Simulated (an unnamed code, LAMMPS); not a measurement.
# Molecular dynamics of Ga2O3 with crystalline order left by the classical run (95 atoms)

Aim: follow Ga2O3 with crystalline order left by the classical run (95 atoms) for a short time with forces from DFT, then look at structure and electrons in the last frame.

Program: the unnamed code. Level of theory: Kohn-Sham DFT, RPBE, PAW (set soft_2), plane waves. Results are calculated unless marked as measured.

**Experiments to compare with.** The optical band gap of a magnetron-sputtered, nitrogen-annealed Ga2O3 film, amorphous by X-ray diffraction but with some nanocrystallites and oxygen deficiency, was obtained from its UV-visible transmittance (“Ultra‐High Performance Amorphous Ga2O3 Photodetector Arrays for Solar‐Blind Imaging”, 2021, PMC8529488): optical gap 4.98 eV.

## (1) Set-up

The cell holds 95 atoms: 38 Ga and 57 O. Cell: a = 10.264 Å, b = 10.264 Å, c = 10.264 Å, α = 90.0°, β = 90.0°, γ = 90.0°. 95 atoms (38 Fe, 57 O) placed at random at 4.7 g/cm³, melted at 5000 K for 10 ps at fixed volume with the Morse and Coulomb pair potential with partial charges (Pedone, Malavasi, Menziani, Cormack and Segre, J. Phys. Chem. B 110, 11780 (2006)). Quenched from 5000 K to 300 K at 50 K/ps and fixed volume, held 5 ps, then minimised at fixed cell. Then Fe was replaced by Ga and the cell scaled by 1.003 (the potential has no terms for the new elements, so the cell is a start for a DFT relaxation).

Limits known from the start: The quench rate of 50 K/ps far exceeds what a furnace or splat quench reaches, so expect more defects and frozen-in strain than in a real sample. The network of bonds at the start is that of the classical potential that made the cell. Sampling is at Γ alone, for a cell whose shortest periodic width is 10 Å.

## (2) How the cell was made

A classical potential supplies the starting structure, since it reaches far longer times than DFT.

This step: classical MD, Morse and Coulomb pair potential with partial charges (Pedone, Malavasi, Menziani, Cormack and Segre, J. Phys. Chem. B 110, 11780 (2006)) (LAMMPS 22 Jul 2025 - Update 4).

File in.lmp:

```
# melt-quench of Fe38O57
units metal
atom_style charge
boundary p p p
region box block 0 10.2328 0 10.2328 0 10.2328
create_box 2 box
mass 1 55.8450   # Fe
mass 2 15.9990   # O
create_atoms 1 random 38 141354 NULL overlap 1.5 maxtry 2000
create_atoms 2 random 57 141361 NULL overlap 1.5 maxtry 2000
pair_style hybrid/overlay pedone 5.5 coul/long 8.0
pair_coeff * * coul/long
pair_coeff 1 2 pedone 0.418981 1.620376 2.382183 2   # Fe-O
pair_coeff 2 2 pedone 0.042395 1.379316 3.618701 22   # O-O
set type 1 charge 1.8
set type 2 charge -1.2
kspace_style pppm 1.0e-4
neigh_modify delay 0 every 1 check yes
thermo_style custom step time temp pe press density
thermo_modify norm yes
timestep 0.002
thermo 100
min_style cg
minimize 1e-4 1e-4 200 2000
reset_timestep 0
velocity all create 5000 141355 mom yes dist gaussian
fix lim all nve/limit 0.05
fix lan all langevin 5000 5000 0.2 141356 zero yes
thermo 500
run 1000 post no
unfix lim
unfix lan
thermo 833
fix md all nvt temp 5000 5000 0.2
run 5000 post no
unfix md
thermo 4700
fix md all nvt temp 5000 300 0.2
run 47000 post no
unfix md
thermo 1250
fix md all nvt temp 300 300 0.2
run 2500 post no
unfix md
thermo 100
min_style cg
minimize 0 1e-3 2000 20000
write_dump all custom glass.dump id type xs ys zs modify sort id
```

Command:

```
$ lmp -in in.lmp -log none -nocite
```

Numbers of over 12 decimals in the logs are rounded to 6 here.

Output:

```text
LAMMPS (22 Jul 2025 - Update 4)
Created orthogonal box = (0 0 0) to (10.2328 10.2328 10.2328)
Created 38 atoms
Created 57 atoms
PPPM initialization ...
  G vector (1/distance) = 0.38815585
  grid = 12 12 12
  estimated relative force accuracy = 4.1710009e-05
   Step          Time           Temp          PotEng         Press         Density
         0   0              0             -0.42864376     975903.92      4.7020665
        63   0.126          0             -13.139273     -92857.51       4.7020665
Minimization stats:
  Stopping criterion = energy tolerance
[... 36 lines left out ...]
     55000   110            275.13093     -13.274191     -151253.99      4.7020665
     55500   111            297.70761     -13.273086     -144466.87      4.7020665
   Step          Time           Temp          PotEng         Press         Density
     55500   111            297.70761     -13.273086     -144466.87      4.7020665
     55510   111.02         297.70761     -13.313121     -160026.43      4.7020665
Minimization stats:
  Stopping criterion = linesearch alpha is zero
  Energy initial, next-to-last, final =
     -13.2730863173667  -13.3131207296717  -13.3131207296717
  Force two-norm initial, final = 10.844924 0.51149484
  Iterations, force evaluations = 10 53
```

## (3) Single point at the start

A single point comes first, to see the forces before anything moves.

File input.yaml:

```yaml
crystal:
  lattice:
    - [10.2635, 0.0, 0.0]
    - [0.0, 10.2635, 0.0]
    - [0.0, 0.0, 10.2635]
  atoms:
    - { symbol: Ga, position: [0.28034, 0.39565, 0.84853] }
    - { symbol: Ga, position: [0.53768, 0.79851, 0.14318] }
    - { symbol: Ga, position: [0.91777, 0.98331, 0.80888] }
    - { symbol: Ga, position: [0.96598, 0.26929, 0.76343] }
    - { symbol: Ga, position: [0.83125, 0.9205, 0.1306] }
    - { symbol: Ga, position: [0.07416, 0.48434, 0.01661] }
    - { symbol: Ga, position: [0.50064, 0.36792, 0.38835] }
    - { symbol: Ga, position: [0.87442, 0.35031, 0.35787] }
    - { symbol: Ga, position: [0.14674, 0.55275, 0.38263] }
    - { symbol: Ga, position: [0.69227, 0.46038, 0.61247] }
    - { symbol: Ga, position: [0.05824, 0.734, 0.10068] }
    - { symbol: Ga, position: [0.19362, 0.07124, 0.73459] }
    - { symbol: Ga, position: [0.19601, 0.30612, 0.50345] }
    - { symbol: Ga, position: [0.28167, 0.82446, 0.31226] }
    - { symbol: Ga, position: [0.35173, 0.59753, 0.61211] }
    - { symbol: Ga, position: [0.48056, 0.18516, 0.67072] }
    - { symbol: Ga, position: [0.38303, 0.10117, 0.41289] }
    - { symbol: Ga, position: [0.73336, 0.4869, 0.14448] }
    - { symbol: Ga, position: [0.1367, 0.00583, 0.03263] }
    - { symbol: Ga, position: [0.35775, 0.55202, 0.16115] }
    - { symbol: Ga, position: [0.66696, 0.31904, 0.89717] }
    - { symbol: Ga, position: [0.22974, 0.28407, 0.18986] }
    - { symbol: Ga, position: [0.76254, 0.16211, 0.54395] }
    - { symbol: Ga, position: [0.01957, 0.52697, 0.65479] }
    - { symbol: Ga, position: [0.91288, 0.20468, 0.05709] }
    - { symbol: Ga, position: [0.85538, 0.69754, 0.36887] }
    - { symbol: Ga, position: [0.7598, 0.74745, 0.63494] }
    - { symbol: Ga, position: [0.84554, 0.70402, 0.89631] }
    - { symbol: Ga, position: [0.54688, 0.61402, 0.88023] }
    - { symbol: Ga, position: [0.12361, 0.80678, 0.57033] }
    - { symbol: Ga, position: [0.63517, 0.9338, 0.90066] }
    - { symbol: Ga, position: [0.44477, 0.89, 0.67024] }
    - { symbol: Ga, position: [0.03991, 0.05828, 0.34916] }
    - { symbol: Ga, position: [0.63252, 0.92358, 0.40533] }
    - { symbol: Ga, position: [0.40531, 0.09826, 0.95574] }
    - { symbol: Ga, position: [0.30334, 0.76326, 0.89327] }
    - { symbol: Ga, position: [0.56004, 0.64514, 0.39608] }
    - { symbol: Ga, position: [0.61746, 0.15289, 0.16354] }
    - { symbol: O, position: [0.01394, 0.65841, 0.48732] }
    - { symbol: O, position: [0.66319, 0.75906, 0.28857] }
    - { symbol: O, position: [0.54235, 0.79348, 0.54232] }
    - { symbol: O, position: [0.84871, 0.30856, 0.91332] }
    - { symbol: O, position: [0.56845, 0.4935, 0.256] }
    - { symbol: O, position: [0.63941, 0.48628, 0.98493] }
    - { symbol: O, position: [0.80087, 0.8677, 0.49246] }
    - { symbol: O, position: [0.84267, 0.1279, 0.70513] }
    - { symbol: O, position: [0.52717, 0.04305, 0.78798] }
    - { symbol: O, position: [0.4338, 0.94205, 0.33894] }
    - { symbol: O, position: [0.13946, 0.91426, 0.4114] }
    - { symbol: O, position: [0.2634, 0.6888, 0.45682] }
    - { symbol: O, position: [0.33453, 0.02498, 0.60215] }
    - { symbol: O, position: [0.97019, 0.86244, 0.97245] }
    - { symbol: O, position: [0.9918, 0.0584, 0.16231] }
    - { symbol: O, position: [0.48403, 0.21033, 0.283] }
    - { symbol: O, position: [0.76958, 0.28614, 0.17311] }
    - { symbol: O, position: [0.14974, 0.60217, 0.20459] }
    - { symbol: O, position: [0.30538, 0.42463, 0.31444] }
    - { symbol: O, position: [0.70381, 0.01047, 0.24676] }
    - { symbol: O, position: [0.77738, 0.04926, 0.99011] }
    - { symbol: O, position: [0.73673, 0.61243, 0.50156] }
    - { symbol: O, position: [0.43036, 0.67396, 0.02414] }
    - { symbol: O, position: [0.49382, 0.51827, 0.51825] }
    - { symbol: O, position: [0.7028, 0.78109, 0.02042] }
    - { symbol: O, position: [0.39771, 0.52864, 0.78961] }
    - { symbol: O, position: [0.61166, 0.31577, 0.71951] }
    - { symbol: O, position: [0.88264, 0.40141, 0.64055] }
    - { symbol: O, position: [0.94044, 0.6705, 0.73688] }
    - { symbol: O, position: [0.55032, 0.21859, 0.9988] }
    - { symbol: O, position: [0.27043, 0.95844, 0.8841] }
    - { symbol: O, position: [0.91511, 0.5886, 0.02517] }
    - { symbol: O, position: [0.04324, 0.11698, 0.89376] }
    - { symbol: O, position: [0.84872, 0.52259, 0.28299] }
    - { symbol: O, position: [0.41801, 0.69905, 0.26455] }
    - { symbol: O, position: [0.0488, 0.32656, 0.1224] }
    - { symbol: O, position: [0.16293, 0.65594, 0.95068] }
    - { symbol: O, position: [0.20265, 0.8612, 0.13879] }
    - { symbol: O, position: [0.28068, 0.76058, 0.69517] }
    - { symbol: O, position: [0.90169, 0.1643, 0.41574] }
    [... 11 atom lines left out ...]
    - { symbol: O, position: [0.93144, 0.79665, 0.22875] }
    - { symbol: O, position: [0.59325, 0.07798, 0.52321] }
    - { symbol: O, position: [0.68738, 0.60351, 0.75465] }
    - { symbol: O, position: [0.28479, 0.41891, 0.04142] }
    - { symbol: O, position: [0.69393, 0.3306, 0.45876] }
    - { symbol: O, position: [0.26573, 0.13863, 0.07912] }
kpoints:
  mp_grid: { grid: [1, 1, 1] }
hamiltonian:
  xc: rpbe
scf:
  occupations: { method: fixed }
output:
  forces: true
```

Command:

```
$ dft run input.yaml --threads 4 --pin off --max-ram 8192MiB --backend cpu --events-out ev --progress --plain --runs-dir out
```

Output:

```text
Engine: dft, aarch64-unknown-linux-gnu
Pseudopotentials: kind: paw
Pseudopotential: Ga, paw, valence charge 13, recommended cutoff 420 eV (normal), Ga.paw
Pseudopotential: O, paw, valence charge 6, recommended cutoff 420 eV (normal), O.paw
[... 5 lines on functional and potentials left out ...]
Crystal: 95 atoms, lattice volume = 1081.151 Å³
Basis set: ecut = 420 eV, 21247 PW (Γ), exchange–correlation on 144×144×144 points (8 copies of the dense FFT grid, shifted against one another)
Bands: 513, of which v1, the nominal top of the filled ones, is band 418 counted from 1 (417 counted from 0)
Symmetry: 1 space group operations
Space group: P1 (ITA 1), of the structure as read, at distance tolerance 1.0e-4 Å
k-points: 1
[... 7 lines on functional and potentials left out ...]
Initial density: superposition of atomic densities (neutral atoms: chi_scale 0, normalization atom), corrected by the library's trained network
Initial wavefunctions: pseudopotential atomic-orbital guess
Functional: x = rpbe, c = pbe(β = 0.066725)
SCF iter   1: F=—  HF=-176426.068456 eV  |F-HF|=—  |Δ(HF+E_count)|=         —  Δρ=6.30e-3  dr2=3.70e-1  ethr=1.77e-3  ⟨swp⟩=5.0  Hψ=1422  notcnv=0  defer=91
preconditioner: auto → Resta (q_TF=auto, 2.614 Å⁻¹)  ε∞=4.7  [insulator: Δε(μ)=1.032 eV  Ē_g=16.960 eV  n_scr=340 (ndim 8)  ℏωp=32.7 eV  f_vac=0.044  ε∞_Penn≈4.7]
SCF iter   2: F=—  HF=-176425.985434 eV  |F-HF|=—  |Δ(HF+E_count)|=   8.30e-2  Δρ=2.70e-3  dr2=4.46e-2  ethr=4.43e-5  ⟨swp⟩=2.0  Hψ=951  notcnv=0  defer=93
SCF iter   3: F=—  HF=-176425.985140 eV  |F-HF|=—  |Δ(HF+E_count)|=   2.93e-4  Δρ=1.23e-3  dr2=1.29e-2  ethr=5.33e-6  ⟨swp⟩=3.0  Hψ=846  notcnv=0  defer=93
SCF iter   4: F=—  HF=-176425.986524 eV  |F-HF|=—  |Δ(HF+E_count)|=   1.38e-3  Δρ=4.65e-4  dr2=2.15e-3  ethr=1.54e-6  ⟨swp⟩=2.0  Hψ=790  notcnv=0  defer=93
SCF iter   5: F=—  HF=-176425.986597 eV  |F-HF|=—  |Δ(HF+E_count)|=   7.40e-5  Δρ=1.62e-4  dr2=2.79e-4  ethr=2.57e-7  ⟨swp⟩=2.0  Hψ=840  notcnv=0  defer=91
SCF iter   6: F=—  HF=-176425.987049 eV  |F-HF|=—  |Δ(HF+E_count)|=   4.51e-4  Δρ=7.87e-5  dr2=6.66e-5  ethr=3.34e-8  ⟨swp⟩=2.0  Hψ=844  notcnv=0  defer=87
SCF iter   7: F=—  HF=-176425.988468 eV  |F-HF|=—  |Δ(HF+E_count)|=   1.42e-3  Δρ=2.53e-5  dr2=7.65e-6  ethr=7.97e-9  ⟨swp⟩=2.0  Hψ=877  notcnv=0  defer=87
SCF iter   8: F=—  HF=-176425.988480 eV  |F-HF|=—  |Δ(HF+E_count)|=   1.18e-5  Δρ=1.16e-5  dr2=1.45e-6  ethr=9.15e-10  ⟨swp⟩=2.0  Hψ=844  notcnv=0  defer=87
SCF iter   9: F=—  HF=-176425.988481 eV  |F-HF|=—  |Δ(HF+E_count)|=   1.05e-6  Δρ=6.74e-6  dr2=4.56e-7  ethr=1.73e-10  ⟨swp⟩=2.0  Hψ=844  notcnv=0  defer=87
SCF iter  10: F=-176425.988481 eV  HF=-176425.988481 eV  |F-HF|=4.66e-8  |Δ(HF+E_count)|=   1.43e-7  Δρ=1.91e-6  dr2=4.59e-8  ethr=1.20e-11  ⟨swp⟩=2.0  Hψ=1724  notcnv=0
SCF 1 converged in 10 iterations: F = -176425.988481 eV  dr2 = 4.59e-8
  greatest PAW one-centre occupation: 0.998 electrons in one spin orbital (limit 2), on the Ga atom at site 26 (counted from 0), in its partial waves of l = 2
SCF converged after 10 iterations
Free energy (F): -176425.988481 eV
Harris-Foulkes:  -176425.988481 eV  (|F-HF|=4.66e-8)
Internal energy: -176425.988481 eV  (E = F + TS)
E sigma→0 (E₀):  -176425.988481 eV
Fermi energy:    7.648281 eV
--- Per-component energies (eV) ---
  E_band       = -1671.578891
  E_kinetic    = 14307.012405
  E_local      = -89839.345672  (includes V_loc(G=0)·N_el)
  E_nonlocal   = 19132.959895
  E_hartree    = 40198.067356
  E_xc         = -6740.146069
  E_vxc        = -7441.475606  (∫ρ·V_xc dr)
  E_paw        = -85246.786543  (= ΣΔE_a)
  E_vpaw       = -18226.996698  (= ΣTr[D̂ρ^β])
  E_aug_tail   = 0.133213  (compensation charges beyond the density's cutoff)
  E_ewald      = -68231.977044
  E_core_change = -5.906023  (= ΣΔE_core)
  E_smearing   = -0.000000  (= −TS)
  E_closure    = -0.000000  (closes the sum)
  Σ components = -176425.988481   (vs F -176425.988481, Δ=0.00e0)
--- Forces (eV/Å), atoms counted from 1 ---
  atom   1  Ga     0.12427199     0.00759468     0.33870211
  atom   2  Ga     0.25723186    -0.13587165    -0.66197696
  atom   3  Ga     0.35358305     0.09839795     0.13030430
  atom   4  Ga    -0.48700487    -0.01090445    -0.38952265
  atom   5  Ga    -0.07419165     0.28718371    -0.94902421
  atom   6  Ga     0.19164586    -0.10478559    -0.25882738
  atom   7  Ga    -0.00921489    -0.18574162    -0.92902706
  atom   8  Ga    -0.09612650    -0.11312722    -0.15936845
  atom   9  Ga    -0.19359452     0.45463527    -0.09646000
  atom  10  Ga     0.70931014     0.00339506     0.24933185
  atom  11  Ga     0.57118984     0.40288520    -0.26797579
  atom  12  Ga    -0.22767349    -0.19710219    -0.42592925
  atom  13  Ga    -0.81022625    -0.12069490     0.44998077
  atom  14  Ga     0.06280814     0.62313635     0.03870748
[...]
atom  94  O      0.68590550     0.06371936     0.63511105
  atom  95  O      0.25464282    -0.13605363    -0.07677985
  max |Σ_I F_I| component: 5.08e-5 eV/Å
```

Elapsed: 15 s, on 4 threads of Arm Neoverse V2, shared host; peak memory 1.7 GiB; 59 s of CPU time.

Reading the cycles: dr2 is the Hartree energy of the density residual (eV), the measure of convergence; HF is the Harris–Foulkes estimate of the energy, which meets the free energy F at convergence.

The run gave:

```
free energy            : -176425.9885 eV
free energy per atom   : -1857.1157 eV/atom
SCF cycles             : 10
r.m.s. force component : 0.3006 eV/Å
longest force          : 0.9943 eV/Å
Fermi energy           : 7.648 eV
```

The r.m.s. force component of 0.30 eV/Å sets the starting point.

Neighbours are counted within 2.50 Å (O-Ga).

Length of the force by element and coordination:

| element | coordination | atoms | mean length of the force (eV/Å) | spread | least | most |
| --- | --- | --- | --- | --- | --- | --- |
| Ga | all | 38 | 0.565 | 0.223 | 0.125 | 0.994 |
| Ga | 4 | 5 | 0.351 | 0.134 | 0.138 | 0.561 |
| Ga | 5 | 12 | 0.615 | 0.228 | 0.218 | 0.935 |
| Ga | 6 | 21 | 0.586 | 0.208 | 0.125 | 0.994 |
| O | all | 57 | 0.414 | 0.187 | 0.118 | 0.937 |
| O | 3 | 24 | 0.386 | 0.162 | 0.118 | 0.728 |
| O | 4 | 31 | 0.434 | 0.203 | 0.165 | 0.937 |
| O | 5 | 2 | 0.439 | 0.161 | 0.277 | 0.6 |

[end of part 1 of 3]

[Logs are printed without paths, hosts, clocks, repeated set-up lines and the standing remarks that a program may print on its own settings, such as how far it seeks lower states.]

[Hosts, paths, dates, database ids (printed as entryN), source tags and the programs' standing remarks are cut or masked in the printed files.]
